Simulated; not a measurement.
**ZrO2 (P4_2/nmc): how G0W0 depends on its starting point**

How much of the starting functional survives in the G0W0 gap of ZrO2 (P4_2/nmc)?

Main program and level: unnamed code; G0W0 on several functionals, plane waves, PAW.

### 1. The starting structure

The structure is tetragonal, space group P4_2/nmc (No. 137). The conventional cell has a = 3.596 Å, b = 3.596 Å, c = 5.177 Å, α = 90.00°, β = 90.00°, γ = 90.00°. Nearest to Zr lie 8 O at 2.08 to 2.37 Å. Nearest to O lie 4 Zr at 2.08 to 2.37 Å. Farther neighbours and most contacts between anions are not listed.

Structure file:

```cif
data_structure
_symmetry_space_group_name_H-M 'P4_2/nmc:1'
_symmetry_Int_Tables_number 137
_cell_length_a 3.5961
_cell_length_b 3.5961
_cell_length_c 5.1770
_cell_angle_alpha 90.000
_cell_angle_beta 90.000
_cell_angle_gamma 90.000
_cell_volume 66.95
loop_
_atom_site_label
_atom_site_type_symbol
_atom_site_symmetry_multiplicity
_atom_site_Wyckoff_symbol
_atom_site_fract_x
_atom_site_fract_y
_atom_site_fract_z
_atom_site_occupancy
Zr1 Zr 2 a 0.00000 0.00000 0.00000 1
O1 O 4 d 0.00000 0.50000 0.20300 1
```

The cell and positions come from the Crystallography Open Database and are kept as given unless a step says otherwise. This is not the form that ZrO2 usually takes at ambient conditions.

### 2. G0W0 on PBE

G0W0 replaces the xc potential by the self-energy, built once from these orbitals. Only a window of levels is corrected, while the sums run over the empty bands that the input names. This step takes PAW set soft_1 files.

This step: G0W0 on PBE, plane waves, PAW; PAW set soft_1.

Input file input.yaml:

```yaml
crystal:
  lattice:
    - [3.5961, 0.0, 0.0]
    - [0.0, 3.5961, 0.0]
    - [0.0, 0.0, 5.177]
  atoms:
    - { symbol: Zr, position: [0.0, 0.0, 0.0] }
    - { symbol: Zr, position: [0.5, 0.5, 0.5] }
    - { symbol: O, position: [0.0, 0.5, 0.203] }
    - { symbol: O, position: [0.0, 0.5, 0.703] }
    - { symbol: O, position: [0.5, 0.0, 0.297] }
    - { symbol: O, position: [0.5, 0.0, 0.797] }
kpoints:
  mp_grid: { grid: [6, 6, 4] }
hamiltonian:
  xc: pbe
  pseudopotentials: { kind: paw, paw: { folder: soft_1 } }
scf:
  occupations: { method: fixed }
gw:
  n_empty_bands: 246
  ecut_chi: 138
  qp_bands: [v2, c2]
  qp_kpoints: band_edges
  screening: { model: contour_deformation }
```

On the command line:

```
> dft run input.yaml --threads 3 --pin off --max-ram 92160MiB --backend cuda --events-out ev --progress --plain --runs-dir out --devices 1 --max-vram 13GiB
```

Numbers of over 12 decimals in the logs are rounded to 6 here.

Log:

```text
GPUs: using 1 of 1 available (devices: 1).
Engine: dft, x86_64-unknown-linux-gnu
Pseudopotentials: kind: paw
Pseudopotential: Zr, paw, valence charge 12, recommended cutoff 420 eV (normal), soft_1/Zr.paw
Pseudopotential: O, paw, valence charge 6, recommended cutoff 420 eV (normal), soft_1/O.paw
Functional definition: PBE
  parameter kappa = 0.804
  parameter beta = 0.066725
  exchange = pbe_x(kappa = kappa, mu = beta*pi^2/3)
  correlation = pbe_c(beta = beta)
device memory: the entry about to start is reckoned to put 0.9 GiB on a device that reports 53.8 GiB free (of which the cap on the GPU budget leaves the run 13.0 GiB)
GPU FFT provider: cuFFT
GPU libraries: cuBLAS 13.8.2, cuFFT 12.4.0, cuSOLVER 12.3.4
Crystal: 6 atoms, lattice volume = 66.949 Å³
Basis set: ecut = 420 eV, 1297 PW (Γ)
Bands: 30, of which v1, the nominal top of the filled ones, is band 24 counted from 1 (23 counted from 0)
Symmetry: 16 space group operations
Space group: P42/nmc (ITA 137), of the structure as read, at distance tolerance 4.1e-5 Å
k-points: 30 of 144
Non-local potential: Zr, projectors of the file, l = 0: 3, l = 1: 2, l = 2: 2, l = 3: 1
Non-local potential: O, projectors of the file, l = 0: 2, l = 1: 2, l = 2: 1
PAW form: soft (Blöchl's): semilocal exchange-correlation on the pseudo side does not see the compensation charge
PAW one-centre angular grid: Zr, 590 points (default); XC on 64 Gauss nodes
PAW one-centre angular grid: O, 110 points (default); XC on 64 Gauss nodes
Initial density: superposition of atomic densities (chi_scale 0.1, normalization cell, long waves kept (reshape's long-wave potential 0.00 eV rms))
Initial wavefunctions: pseudopotential atomic-orbital guess
GPU buffer pool allocated for 22500 grid points (all kernels)
GPU transforms: local potential and band sums: pruned to the plane-wave sphere, on 25×25×36
Functional: x = pbe(κ = 0.804, μ = 0.219515), c = pbe(β = 0.066725)
SCF iter   1: F=—  HF=-10648.066601 eV  |F-HF|=—  |Δ(HF+E_count)|=         —  Δρ=5.97e-2  dr2=2.22e0  ethr=3.10e-3  ⟨swp⟩=4.0  Hψ=3418  notcnv=0  defer=65
preconditioner: auto → Resta (q_TF=auto, 2.581 Å⁻¹)  ε∞=4.2  [insulator: Δε(μ)=4.253 eV  Ē_g=16.942 eV  n_scr=20 (ndim 8)  ℏωp=30.1 eV  f_vac=0.000  ε∞_Penn≈4.2]
SCF iter   2: F=—  HF=-10647.873228 eV  |F-HF|=—  |Δ(HF+E_count)|=   1.93e-1  Δρ=3.41e-2  dr2=5.39e-1  ethr=3.10e-3  ⟨swp⟩=2.3  Hψ=1535  notcnv=0  defer=88
SCF iter   3: F=—  HF=-10647.878326 eV  |F-HF|=—  |Δ(HF+E_count)|=   5.10e-3  Δρ=1.47e-2  dr2=1.74e-1  ethr=1.12e-3  ⟨swp⟩=2.1  Hψ=1277  notcnv=0  defer=106
SCF iter   4: F=—  HF=-10647.869579 eV  |F-HF|=—  |Δ(HF+E_count)|=   8.75e-3  Δρ=3.24e-3  dr2=6.32e-3  ethr=3.62e-4  ⟨swp⟩=2.0  Hψ=1381  notcnv=0  defer=119
SCF iter   5: F=—  HF=-10647.875527 eV  |F-HF|=—  |Δ(HF+E_count)|=   5.95e-3  Δρ=6.39e-4  dr2=2.56e-4  ethr=1.32e-5  ⟨swp⟩=2.0  Hψ=1255  notcnv=0  defer=120
SCF iter   6: F=—  HF=-10647.875926 eV  |F-HF|=—  |Δ(HF+E_count)|=   3.99e-4  Δρ=1.41e-4  dr2=9.46e-6  ethr=5.32e-7  ⟨swp⟩=2.3  Hψ=1462  notcnv=0  defer=119
SCF iter   7: F=-10647.875938 eV  HF=-10647.875938 eV  |F-HF|=3.76e-7  |Δ(HF+E_count)|=   1.25e-5  Δρ=1.60e-5  dr2=8.50e-8  ethr=2.08e-10  ⟨swp⟩=8.3  Hψ=4063  notcnv=0
SCF 1 converged in 7 iterations: F = -10647.875938 eV  dr2 = 8.50e-8
  greatest PAW one-centre occupation: 0.997 electrons in one spin orbital (limit 2), on the Zr atom at site 1 (counted from 0), in its partial waves of l = 0
device memory: the entry about to start is reckoned to put 0.9 GiB (of the 1.0 GiB reckoned in all, the device holds 0.1 GiB already) on a device that reports 52.4 GiB free (of which the cap on the GPU budget leaves the run 12.9 GiB)
NSCF: frozen V_eff on 30 k-points, pencils in batches of 32, up to order 120
the band table was solved once the SCF had ended and its energy, with any forces and stress, was formed, with the checks that follow a solve (3761 applications of the Hamiltonian). They found nothing against the state; the energy, forces and stress were not computed again (output.eigenvalues in the input reference)
device memory: the entry about to start is reckoned to put 4.1 GiB on a device that reports 52.5 GiB free (of which the cap on the GPU budget leaves the run 13.0 GiB)
NSCF: frozen V_eff on 30 k-points
G₀W₀ screening: q 1/30
[... further progress lines ...]
SCF converged after 7 iterations
Free energy (F): -10647.875938 eV
Harris-Foulkes:  -10647.875938 eV  (|F-HF|=3.76e-7)
Internal energy: -10647.875938 eV  (E = F + TS)
E sigma→0 (E₀):  -10647.875938 eV
Fermi energy:    11.253688 eV
--- Per-component energies (eV) ---
  E_band       = -138.525069
  E_kinetic    = 1313.152429
  E_local      = -2271.387767  (includes V_loc(G=0)·N_el)
  E_nonlocal   = 353.001889
  E_hartree    = 782.455626
  E_xc         = -600.686744
  E_vxc        = -737.499432  (∫ρ·V_xc dr)
  E_paw        = -6577.544049  (= ΣΔE_a)
  E_vpaw       = -360.709633  (= ΣTr[D̂ρ^β])
  E_aug_tail   = 0.003083  (compensation charges beyond the density's cutoff)
  E_ewald      = -3646.870405
  E_smearing   = -0.000000  (= −TS)
  E_closure    = 0.000000  (closes the sum)
  Σ components = -10647.875938   (vs F -10647.875938, Δ=0.00e0)
--- Band table (eV; the first three rows and the last of 30) ---
  k-point 0: bands = [... 20 lower, 10.7261, 11.1513, 11.1513, 11.1525, 15.2875, 15.8091, 16.3964, 16.5370, ... 2 higher]
  k-point 1: bands = [... 20 lower, 10.4525, 10.4525, 11.1948, 11.1948, 15.4443, 16.0377, 16.3216, 16.4662, ... 2 higher]
  k-point 2: bands = [... 20 lower, 10.7685, 10.7685, 11.2379, 11.2379, 15.8545, 15.8545, 16.4267, 16.4267, ... 2 higher]
  k-point 29: bands = [... 20 lower, 9.8833, 9.8833, 11.2334, 11.2334, 16.4407, 16.4407, 16.8489, 16.8489, ... 2 higher]
--- G₀W₀: contour deformation, 6 samples at zero and on the imaginary axis and 1 off it, 144 q-points, 246 empty bands' worth ---
  eigenvalues of the whole cell's RPA ε∞ on this k-mesh (on a slab, of 1 + 4πα/V) = 4.9468, 5.5113, 5.5113; static W/v taken at q = 0 is 0.188196
  bands read: the sum over 270 bands ends inside a degenerate multiplet in 2 slots, whose members it reads at an even weight; the widest, k=29: bands 269 to 272 (counted from 1) at 2/4 each
  gw.qp_kpoints: band_edges: 25 of 30 stored k-points solved, in 1 pass; an edge of the gap read off the rows below is read off those points alone
    valence top: of the k-points left out ik 19 came nearest to being solved in a further pass, in band 23 (counted from 1, as in the quasiparticle table): it holds the edge there only if its correction is more favourable than any solved in that band by at least 0.525 eV; those differ by 0.111 eV
    conduction bottom: of the k-points left out ik 11 came nearest to being solved in a further pass, in band 26 (counted from 1, as in the quasiparticle table): it holds the edge there only if its correction is more favourable than any solved in that band by at least 0.477 eV; those differ by 0.183 eV
    ik  band        ε_KS         Σx   Σc(E_QP)       V_xc       Z   E_QP_lin       E_QP  E_QP is
     0    23     11.1513   -25.7329     4.4745   -20.7168  0.7573    10.6062    10.6097  root
     0    24     11.1525   -26.3291     4.5828   -21.2171  0.7579    10.6201    10.6234  root
     0    25     15.2875   -10.5972    -5.4032   -16.9500  0.8039    16.2466    16.2372  root
     0    26     15.8091   -11.0421    -5.0164   -16.9433  0.7967    16.7023    16.6939  root
     1    23     11.1948   -25.8157     4.4780   -20.8052  0.7571    10.6589    10.6623  root
     1    24     11.1948   -25.8157     4.4780   -20.8052  0.7571    10.6589    10.6623  root
     1    25     15.4443   -10.6212    -5.4908   -17.0804  0.8018    16.4230    16.4128  root
     1    26     16.0377   -11.3616    -5.1147   -17.4059  0.7928    16.9771    16.9674  root
     2    23     11.2379   -25.8924     4.4816   -20.8877  0.7569    10.7115    10.7147  root
     2    24     11.2379   -25.8924     4.4816   -20.8877  0.7569    10.7115    10.7147  root
     2    25     15.8545   -10.7153    -5.7227   -17.4550  0.7958    16.8839    16.8714  root
     2    26     15.8545   -10.7153    -5.7227   -17.4550  0.7958    16.8839    16.8714  root
     3    23     11.0828   -25.7529     4.4231   -20.7918  0.7590    10.5414    10.5448  root
     3    24     11.2085   -26.3802     4.5790   -21.2772  0.7581    10.6813    10.6845  root
     3    25     15.7242   -11.6163    -5.2344   -17.8407  0.7955    16.7250    16.7142  root
     3    26     15.9590   -11.3868    -5.0512   -17.3603  0.7941    16.8906    16.8812  root
     4    23     10.7539   -25.0595     4.3427   -20.1469  0.7572    10.1800    10.1840  root
     4    24     11.0155   -25.7152     4.4869   -20.6818  0.7568    10.4655    10.4691  root
     4    25     15.7587   -11.3288    -5.3760   -17.7020  0.7959    16.7672    16.7559  root
     4    26     16.0871   -11.5722    -5.1224   -17.6459  0.7922    17.0487    17.0384  root
     5    23     10.8517   -25.3530     4.4102   -20.3829  0.7565    10.2880    10.2918  root
     5    24     11.0165   -25.6644     4.4862   -20.6293  0.7564    10.4639    10.4675  root
     5    25     15.8212   -10.7278    -5.6535   -17.3888  0.7972    16.8406    16.8286  root
     5    26     16.1268   -11.3262    -5.6432   -18.0169  0.7902    17.1880    17.1743  root
[...]
28    23     11.1409   -26.0860     4.4030   -21.1702  0.7613    10.6252    10.6282  root
    28    24     11.1409   -26.0860     4.4030   -21.1702  0.7613    10.6252    10.6282  root
    28    25     16.4174   -11.5626    -5.6556   -18.2729  0.7846    17.4869    17.4721  root
    28    26     16.4174   -11.5626    -5.6556   -18.2729  0.7846    17.4869    17.4721  root
    29    23     11.2334   -26.1837     4.4210   -21.2630  0.7609    10.7310    10.7337  root
    29    24     11.2334   -26.1837     4.4210   -21.2630  0.7609    10.7310    10.7337  root
    29    25     16.4407   -11.4270    -5.7915   -18.2860  0.7842    17.5237    17.5081  root
    29    26     16.4407   -11.4270    -5.7915   -18.2860  0.7842    17.5237    17.5081  root
```

It took 44 s on 1 × NVIDIA H100 80GB HBM3 (shared by 6 runs) with 3 threads of AMD EPYC 7R13 (Zen 3), shared host; peak memory 1.5 GiB.

The column dr2 measures how far the density is from self-consistency, as an energy; F and HF (Harris–Foulkes) agree once it is small.

Numbers from this step:

```
bands summed                                 : 270
RPA ε∞ on this mesh (eigenvalues)            : 4.947, 5.511, 5.511
plane waves in the screening matrix          : 237
q-points in the mesh                         : 144
G0W0 gap on the mesh                         : 5.503 eV
k of the valence top                         : 0.1667, 0.1667, 0
k of the conduction bottom                   : 0, 0, 0
starting gap on the mesh                     : 4.034 eV
Z at the valence top                         : 0.7582
Z at the conduction bottom                   : 0.8039
least direct G0W0 gap on the computed points : 5.614 eV
```

The gap on the mesh goes from 4.03 eV to 5.50 eV, a correction of +1.47 eV. Between the two edge states, bare exchange in place of the xc potential would open the gap by 11.45 eV, and correlation takes back 9.98 eV.

(Part 1 of 2 ends here.)

[Paths, hosts, dates, memory and timing lines, banners, echoed tables and standing remarks are left out of the program output.]

[Logs are printed without paths, hosts, clocks, repeated set-up lines and the standing remarks that a program may print on its own settings, such as how far it seeks lower states.]

[Runs of the session that timed out or met a known fault of the program may be left out.]

[Cells called generated may have been cut or substituted from an entry of the Crystallography Open Database or the Materials Project.]

[Hosts, paths, dates, database ids (printed as entryN), source tags and the programs' standing remarks are cut or masked in the printed files.]
